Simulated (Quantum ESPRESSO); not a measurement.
# The states of the two spins in MnCoO3, part 2 of 2

Wanted: the exchange-split electronic structure of MnCoO3.

Quantum ESPRESSO 7.5; LDA; plane waves with GBRV 1.5 LDA potentials, no spin-orbit coupling.

So far: The starting structure; Ground-state run.

## Step 3: Post-processing

Level of this step: LDA; plane waves with GBRV 1.5 LDA potentials, no spin-orbit coupling, projections on orthogonalised atomic orbitals (Quantum ESPRESSO).

The input, projwfc.in:

```
&PROJWFC
  prefix = 'pwscf'
  outdir = './tmp'
  filpdos = 'pdos'
  ngauss = 0
  degauss = 0.01
  DeltaE = 0.05
  Emin = 2.49
  Emax = 16.49
/
```

On the command line:

```
OMP_NUM_THREADS=1 mpirun -n 4 projwfc.x -nk 4 -in projwfc.in > projwfc.out
```

The program printed:

```text
[banner, memory and clock lines left out]
Program PROJWFC v.7.5 starts

     [... lines left out ...]
     IMPORTANT: XC functional enforced from input :
     Exchange-correlation= PZ
                           (   1   1   0   0   0   0   0)
     Any further DFT definition will be discarded
     Please, verify this is what you really want

     G-vector sticks info

     Check: negative core charge=   -0.000043

     Gaussian broadening (read from input): ngauss,degauss=   0    0.010000

     Calling projwave ....

  Problem Sizes
  natomwfc =           76
  nbnd     =           68
  nkstot   =           80
  npwx     =         2808
  nkb      =          150

     Atomic states used for projection
     (read from pseudopotential files):

     state #   1: atom   1 (Mn1), wfc  1 (l=0 m= 1)
     state #   2: atom   1 (Mn1), wfc  2 (l=1 m= 1)
     state #   3: atom   1 (Mn1), wfc  2 (l=1 m= 2)
     state #   4: atom   1 (Mn1), wfc  2 (l=1 m= 3)
     state #   5: atom   1 (Mn1), wfc  3 (l=0 m= 1)
     state #   6: atom   1 (Mn1), wfc  4 (l=2 m= 1)
     state #   7: atom   1 (Mn1), wfc  4 (l=2 m= 2)
     state #   8: atom   1 (Mn1), wfc  4 (l=2 m= 3)
     state #   9: atom   1 (Mn1), wfc  4 (l=2 m= 4)
     state #  10: atom   1 (Mn1), wfc  4 (l=2 m= 5)
     state #  11: atom   1 (Mn1), wfc  5 (l=1 m= 1)
     state #  12: atom   1 (Mn1), wfc  5 (l=1 m= 2)
     state #  13: atom   1 (Mn1), wfc  5 (l=1 m= 3)
     state #  14: atom   2 (Mn2), wfc  1 (l=0 m= 1)
     state #  15: atom   2 (Mn2), wfc  2 (l=1 m= 1)
     state #  16: atom   2 (Mn2), wfc  2 (l=1 m= 2)
     state #  17: atom   2 (Mn2), wfc  2 (l=1 m= 3)
     state #  18: atom   2 (Mn2), wfc  3 (l=0 m= 1)
     state #  19: atom   2 (Mn2), wfc  4 (l=2 m= 1)
     state #  20: atom   2 (Mn2), wfc  4 (l=2 m= 2)
     state #  21: atom   2 (Mn2), wfc  4 (l=2 m= 3)
     state #  22: atom   2 (Mn2), wfc  4 (l=2 m= 4)
     state #  23: atom   2 (Mn2), wfc  4 (l=2 m= 5)
     state #  24: atom   2 (Mn2), wfc  5 (l=1 m= 1)
     state #  25: atom   2 (Mn2), wfc  5 (l=1 m= 2)
     state #  26: atom   2 (Mn2), wfc  5 (l=1 m= 3)
     state #  27: atom   3 (Co1), wfc  1 (l=0 m= 1)
     state #  28: atom   3 (Co1), wfc  2 (l=1 m= 1)
     state #  29: atom   3 (Co1), wfc  2 (l=1 m= 2)
     state #  30: atom   3 (Co1), wfc  2 (l=1 m= 3)
     state #  31: atom   3 (Co1), wfc  3 (l=2 m= 1)
     state #  32: atom   3 (Co1), wfc  3 (l=2 m= 2)
     state #  33: atom   3 (Co1), wfc  3 (l=2 m= 3)
     state #  34: atom   3 (Co1), wfc  3 (l=2 m= 4)
     state #  35: atom   3 (Co1), wfc  3 (l=2 m= 5)
     state #  36: atom   3 (Co1), wfc  4 (l=0 m= 1)
     state #  37: atom   3 (Co1), wfc  5 (l=1 m= 1)
     state #  38: atom   3 (Co1), wfc  5 (l=1 m= 2)
     state #  39: atom   3 (Co1), wfc  5 (l=1 m= 3)
     state #  40: atom   4 (Co2), wfc  1 (l=0 m= 1)
     state #  41: atom   4 (Co2), wfc  2 (l=1 m= 1)
     state #  42: atom   4 (Co2), wfc  2 (l=1 m= 2)
     state #  43: atom   4 (Co2), wfc  2 (l=1 m= 3)
     state #  44: atom   4 (Co2), wfc  3 (l=2 m= 1)
     state #  45: atom   4 (Co2), wfc  3 (l=2 m= 2)
     state #  46: atom   4 (Co2), wfc  3 (l=2 m= 3)
     state #  47: atom   4 (Co2), wfc  3 (l=2 m= 4)
     state #  48: atom   4 (Co2), wfc  3 (l=2 m= 5)
     state #  49: atom   4 (Co2), wfc  4 (l=0 m= 1)
     state #  50: atom   4 (Co2), wfc  5 (l=1 m= 1)
     state #  51: atom   4 (Co2), wfc  5 (l=1 m= 2)
     state #  52: atom   4 (Co2), wfc  5 (l=1 m= 3)
     state #  53: atom   5 (O  ), wfc  1 (l=0 m= 1)
     state #  54: atom   5 (O  ), wfc  2 (l=1 m= 1)
     state #  55: atom   5 (O  ), wfc  2 (l=1 m= 2)
     state #  56: atom   5 (O  ), wfc  2 (l=1 m= 3)
     state #  57: atom   6 (O  ), wfc  1 (l=0 m= 1)
     state #  58: atom   6 (O  ), wfc  2 (l=1 m= 1)
     state #  59: atom   6 (O  ), wfc  2 (l=1 m= 2)
     state #  60: atom   6 (O  ), wfc  2 (l=1 m= 3)
     state #  61: atom   7 (O  ), wfc  1 (l=0 m= 1)
     state #  62: atom   7 (O  ), wfc  2 (l=1 m= 1)
     state #  63: atom   7 (O  ), wfc  2 (l=1 m= 2)
     state #  64: atom   7 (O  ), wfc  2 (l=1 m= 3)
     state #  65: atom   8 (O  ), wfc  1 (l=0 m= 1)
     state #  66: atom   8 (O  ), wfc  2 (l=1 m= 1)
     state #  67: atom   8 (O  ), wfc  2 (l=1 m= 2)
     state #  68: atom   8 (O  ), wfc  2 (l=1 m= 3)
     state #  69: atom   9 (O  ), wfc  1 (l=0 m= 1)
     state #  70: atom   9 (O  ), wfc  2 (l=1 m= 1)
     state #  71: atom   9 (O  ), wfc  2 (l=1 m= 2)
     state #  72: atom   9 (O  ), wfc  2 (l=1 m= 3)
     state #  73: atom  10 (O  ), wfc  1 (l=0 m= 1)
     state #  74: atom  10 (O  ), wfc  2 (l=1 m= 1)
     state #  75: atom  10 (O  ), wfc  2 (l=1 m= 2)
     state #  76: atom  10 (O  ), wfc  2 (l=1 m= 3)

 [... projections of the bands left out ...]

Lowdin Charges:

     Atom #   1: total charge =  14.5934, s =  2.3442, p =  7.0217, d =  5.2274,
                 spin up      =   8.6017, s =  1.1760,
                 spin up      =   8.6017, p =  3.5190, pz=  1.1735, px=  1.1727, py=  1.1727,
                 spin up      =   8.6017, d =  3.9067, dz2=  0.9613, dxz=  0.6651, dyz=  0.6651, dx2-y2=  0.8077, dxy=  0.8077,
                 spin down    =   5.9917, s =  1.1683,
                 spin down    =   5.9917, p =  3.5027, pz=  1.1667, px=  1.1680, py=  1.1680,
                 spin down    =   5.9917, d =  1.3207, dz2=  0.1965, dxz=  0.2985, dyz=  0.2985, dx2-y2=  0.2636, dxy=  0.2636,
                 polarization =   2.6100, s =  0.0077, p =  0.0163, d =  2.5861,
     Atom #   2: total charge =  14.5934, s =  2.3442, p =  7.0217, d =  5.2274,
                 spin up      =   5.9917, s =  1.1683,
                 spin up      =   5.9917, p =  3.5027, pz=  1.1667, px=  1.1680, py=  1.1680,
                 spin up      =   5.9917, d =  1.3207, dz2=  0.1965, dxz=  0.2985, dyz=  0.2985, dx2-y2=  0.2636, dxy=  0.2636,
                 spin down    =   8.6017, s =  1.1760,
                 spin down    =   8.6017, p =  3.5190, pz=  1.1735, px=  1.1727, py=  1.1727,
                 spin down    =   8.6017, d =  3.9067, dz2=  0.9613, dxz=  0.6651, dyz=  0.6651, dx2-y2=  0.8077, dxy=  0.8077,
                 polarization =  -2.6100, s = -0.0077, p = -0.0163, d = -2.5860,
     Atom #   3: total charge =  16.6248, s =  2.3565, p =  6.9530, d =  7.3153,
                 spin up      =   7.1569, s =  1.1737,
                 spin up      =   7.1569, p =  3.4656, pz=  1.1538, px=  1.1559, py=  1.1559,
                 spin up      =   7.1569, d =  2.5176, dz2=  0.5404, dxz=  0.4382, dyz=  0.4382, dx2-y2=  0.5504, dxy=  0.5504,
                 spin down    =   9.4679, s =  1.1828,
                 spin down    =   9.4679, p =  3.4874, pz=  1.1589, px=  1.1643, py=  1.1643,
                 spin down    =   9.4679, d =  4.7977, dz2=  0.9796, dxz=  0.9459, dyz=  0.9459, dx2-y2=  0.9631, dxy=  0.9631,
                 polarization =  -2.3110, s = -0.0091, p = -0.0218, d = -2.2801,
     Atom #   4: total charge =  16.6248, s =  2.3565, p =  6.9530, d =  7.3153,
                 spin up      =   9.4679, s =  1.1828,
                 spin up      =   9.4679, p =  3.4874, pz=  1.1589, px=  1.1643, py=  1.1643,
                 spin up      =   9.4679, d =  4.7977, dz2=  0.9796, dxz=  0.9459, dyz=  0.9459, dx2-y2=  0.9631, dxy=  0.9631,
                 spin down    =   7.1569, s =  1.1737,
                 spin down    =   7.1569, p =  3.4656, pz=  1.1538, px=  1.1559, py=  1.1559,
                 spin down    =   7.1569, d =  2.5176, dz2=  0.5404, dxz=  0.4382, dyz=  0.4382, dx2-y2=  0.5504, dxy=  0.5504,
                 polarization =   2.3110, s =  0.0091, p =  0.0218, d =  2.2801,
     Atom #   5: total charge =   6.2385, s =  1.5896, p =  4.6490, d =  0.0000,
                 spin up      =   3.1256, s =  0.7954,
                 spin up      =   3.1256, p =  2.3302, pz=  0.7677, px=  0.7519, py=  0.8106,
                 spin up      =   3.1256, d =  0.0000, dz2=  0.0000, dxz=  0.0000, dyz=  0.0000, dx2-y2=  0.0000, dxy=  0.0000,
                 spin down    =   3.1129, s =  0.7942,
                 spin down    =   3.1129, p =  2.3187, pz=  0.7848, px=  0.7600, py=  0.7739,
                 spin down    =   3.1129, d =  0.0000, dz2=  0.0000, dxz=  0.0000, dyz=  0.0000, dx2-y2=  0.0000, dxy=  0.0000,
                 polarization =   0.0127, s =  0.0012, p =  0.0115, d =  0.0000,
     Atom #   6: total charge =   6.2385, s =  1.5896, p =  4.6490, d =  0.0000,
                 spin up      =   3.1256, s =  0.7954,
                 spin up      =   3.1256, p =  2.3302, pz=  0.7677, px=  0.7974, py=  0.7651,
                 spin up      =   3.1256, d =  0.0000, dz2=  0.0000, dxz=  0.0000, dyz=  0.0000, dx2-y2=  0.0000, dxy=  0.0000,
                 spin down    =   3.1129, s =  0.7942,
                 spin down    =   3.1129, p =  2.3187, pz=  0.7848, px=  0.7805, py=  0.7535,
                 spin down    =   3.1129, d =  0.0000, dz2=  0.0000, dxz=  0.0000, dyz=  0.0000, dx2-y2=  0.0000, dxy=  0.0000,
                 polarization =   0.0127, s =  0.0012, p =  0.0115, d =  0.0000,
     Atom #   7: total charge =   6.2385, s =  1.5896, p =  4.6490, d =  0.0000,
                 spin up      =   3.1256, s =  0.7954,
                 spin up      =   3.1256, p =  2.3302, pz=  0.7677, px=  0.7944, py=  0.7681,
                 spin up      =   3.1256, d =  0.0000, dz2=  0.0000, dxz=  0.0000, dyz=  0.0000, dx2-y2=  0.0000, dxy=  0.0000,
                 spin down    =   3.1129, s =  0.7942,
                 spin down    =   3.1129, p =  2.3187, pz=  0.7848, px=  0.7604, py=  0.7735,
                 spin down    =   3.1129, d =  0.0000, dz2=  0.0000, dxz=  0.0000, dyz=  0.0000, dx2-y2=  0.0000, dxy=  0.0000,
                 polarization =   0.0127, s =  0.0012, p =  0.0115, d =  0.0000,
     Atom #   8: total charge =   6.2385, s =  1.5896, p =  4.6490, d =  0.0000,
                 spin up      =   3.1129, s =  0.7942,
                 spin up      =   3.1129, p =  2.3187, pz=  0.7848, px=  0.7600, py=  0.7739,
                 spin up      =   3.1129, d =  0.0000, dz2=  0.0000, dxz=  0.0000, dyz=  0.0000, dx2-y2=  0.0000, dxy=  0.0000,
                 spin down    =   3.1256, s =  0.7954,
                 spin down    =   3.1256, p =  2.3302, pz=  0.7677, px=  0.7519, py=  0.8106,
                 spin down    =   3.1256, d =  0.0000, dz2=  0.0000, dxz=  0.0000, dyz=  0.0000, dx2-y2=  0.0000, dxy=  0.0000,
                 polarization =  -0.0127, s = -0.0012, p = -0.0115, d =  0.0000,
     Atom #   9: total charge =   6.2385, s =  1.5896, p =  4.6490, d =  0.0000,
                 spin up      =   3.1129, s =  0.7942,
                 spin up      =   3.1129, p =  2.3187, pz=  0.7848, px=  0.7604, py=  0.7735,
                 spin up      =   3.1129, d =  0.0000, dz2=  0.0000, dxz=  0.0000, dyz=  0.0000, dx2-y2=  0.0000, dxy=  0.0000,
                 spin down    =   3.1256, s =  0.7954,
                 spin down    =   3.1256, p =  2.3302, pz=  0.7677, px=  0.7944, py=  0.7681,
                 spin down    =   3.1256, d =  0.0000, dz2=  0.0000, dxz=  0.0000, dyz=  0.0000, dx2-y2=  0.0000, dxy=  0.0000,
                 polarization =  -0.0127, s = -0.0012, p = -0.0115, d =  0.0000,
     Atom #  10: total charge =   6.2385,
```

The job ended after 5.9 s (4 MPI ranks of Intel Xeon Platinum 8259CL at 2.50GHz (Skylake/Cascade Lake), shared host; peak memory 0.37 GiB).

The density of states has structure finer than the step of the table below, so its rows give means over 0.5 eV, whole bins alone (the curve runs from -9.00 to 5.05 eV). Peaks (eV: height): up -2.20: 5.99, -1.65: 5.4, -0.05: 8.19, 0.80: 5.77; down -2.20: 5.99, -1.65: 5.4, -0.05: 8.19, 0.80: 5.77; Mn1 d up = Mn2 d down -6.35: 0.69, -1.60: 2.48, -0.65: 0.703, 1.90: 1.1; Mn1 d down -0.05: 0.509, 0.85: 3.38, 1.35: 0.981, 3.05: 2.4; Mn2 d up -0.05: 0.509, 0.85: 3.38, 1.35: 0.981, 3.05: 2.4.

Gaussian broadening of 0.136 eV on the SCF mesh. Table of density of states by energy, zero at the Fermi level; means over each step; 7 of 8 lines; values in states/eV/cell:

| energy (eV) | up | down | Mn1 d up = Mn2 d down | Mn1 d down | Mn2 d up | Co3 d up | Co3 d down = Co4 d up |
| --- | --- | --- | --- | --- | --- | --- | --- |
| -8.5 | 0 | 0 | 0 | 0 | 0 | 0 | 0 |
| -8.0 | 0.0316 | 0.0316 | 0.00248 | 0.00125 | 0.00125 | 2.9e-4 | 5.9e-4 |
| -7.5 | 2.08 | 2.08 | 0.216 | 0.0998 | 0.0998 | 0.0246 | 0.0465 |
| -7.0 | 3.54 | 3.54 | 0.321 | 0.141 | 0.141 | 0.0611 | 0.154 |
| -6.5 | 4.56 | 4.56 | 0.571 | 0.226 | 0.226 | 0.0987 | 0.276 |
| -6.0 | 3.99 | 3.99 | 0.589 | 0.231 | 0.231 | 0.0887 | 0.276 |
| -5.5 | 4.00 | 4.00 | 0.375 | 0.329 | 0.329 | 0.148 | 0.353 |
| -5.0 | 3.69 | 3.69 | 0.231 | 0.273 | 0.273 | 0.158 | 0.397 |
| -4.5 | 3.06 | 3.06 | 0.153 | 0.110 | 0.110 | 0.156 | 0.294 |
| -4.0 | 3.95 | 3.95 | 0.199 | 0.0896 | 0.0896 | 0.162 | 0.392 |
| -3.5 | 3.99 | 3.99 | 0.248 | 0.0919 | 0.0919 | 0.136 | 0.395 |
| -3.0 | 3.09 | 3.09 | 0.188 | 0.0646 | 0.0646 | 0.0851 | 0.401 |
| -2.5 | 2.14 | 2.14 | 0.371 | 0.0463 | 0.0464 | 0.0668 | 1.31 |
| -2.0 | 5.10 | 5.10 | 1.02 | 0.120 | 0.120 | 0.163 | 2.77 |
| -1.5 | 4.41 | 4.41 | 2.11 | 0.115 | 0.115 | 0.198 | 0.891 |
| -1.0 | 1.82 | 1.82 | 0.409 | 0.145 | 0.145 | 0.122 | 0.602 |
| -0.5 | 3.06 | 3.06 | 0.437 | 0.175 | 0.175 | 0.762 | 0.857 |
| 0.0 | 5.43 | 5.43 | 0.298 | 0.336 | 0.336 | 3.88 | 0.212 |
| 0.5 | 3.15 | 3.15 | 0.186 | 1.58 | 1.58 | 0.861 | 0.0590 |
| 1.0 | 3.50 | 3.50 | 0.300 | 1.88 | 1.88 | 0.541 | 0.0745 |
| 1.5 | 4.25 | 4.25 | 0.771 | 0.819 | 0.819 | 1.26 | 0.0604 |
| 2.0 | 3.15 | 3.15 | 0.732 | 0.498 | 0.498 | 0.681 | 0.0595 |
| 2.5 | 0.0776 | 0.0776 | 0.00419 | 0.0413 | 0.0414 | 0.00363 | 7.2e-4 |
| 3.0 | 3.12 | 3.12 | 0.0262 | 1.86 | 1.86 | 0.122 | 0.0147 |
| 3.5 | 0.810 | 0.810 | 0.00614 | 0.455 | 0.455 | 0.0562 | 0.00253 |
| 4.0 | 7.1e-4 | 7.1e-4 | 0 | 4.7e-6 | 4.7e-6 | 0 | 0 |
| 4.5 | 0.0201 | 0.0201 | 5.5e-6 | 2.2e-5 | 2.2e-5 | 1.6e-5 | 0 |

## Step 4: Summary of results

- state: antiferromagnetic
- largest moment in a sphere: 2.26 μB

**Reading.** The most distinct maxima of the density of states (up) lie at -6.40, -2.20, -1.65, -0.05 and 0.80 eV, the highest at -0.0527 eV. These are Kohn–Sham states without spin–orbit coupling, on the mesh of the self-consistent run. The moments are opposed on like sites, so the totals of the two spins are equal and the projections on single atoms show the splitting. No Hubbard term acts here. In such compounds local and semilocal functionals without one often delocalise the d electrons, and can shrink or lose moments and miss the size, sign and order of the couplings. The smearing term is large for its width, so states at the Fermi level are partly filled: at this level the cell is a metal or has a gap of a few widths at most.

[Logs and program files are shortened in this print: banners, set-up blocks, solver, clock and traceback lines can be left out without a mark of their own.]

[Logs are printed without paths, hosts, clocks, repeated set-up lines and the standing remarks that a program may print on its own settings, such as how far it seeks lower states.]

[Hosts, paths, dates, database ids (printed as entryN), source tags and the programs' standing remarks are cut or masked in the printed files.]

[Where a cell is said to come from a database of computed structures, the database is the Materials Project.]
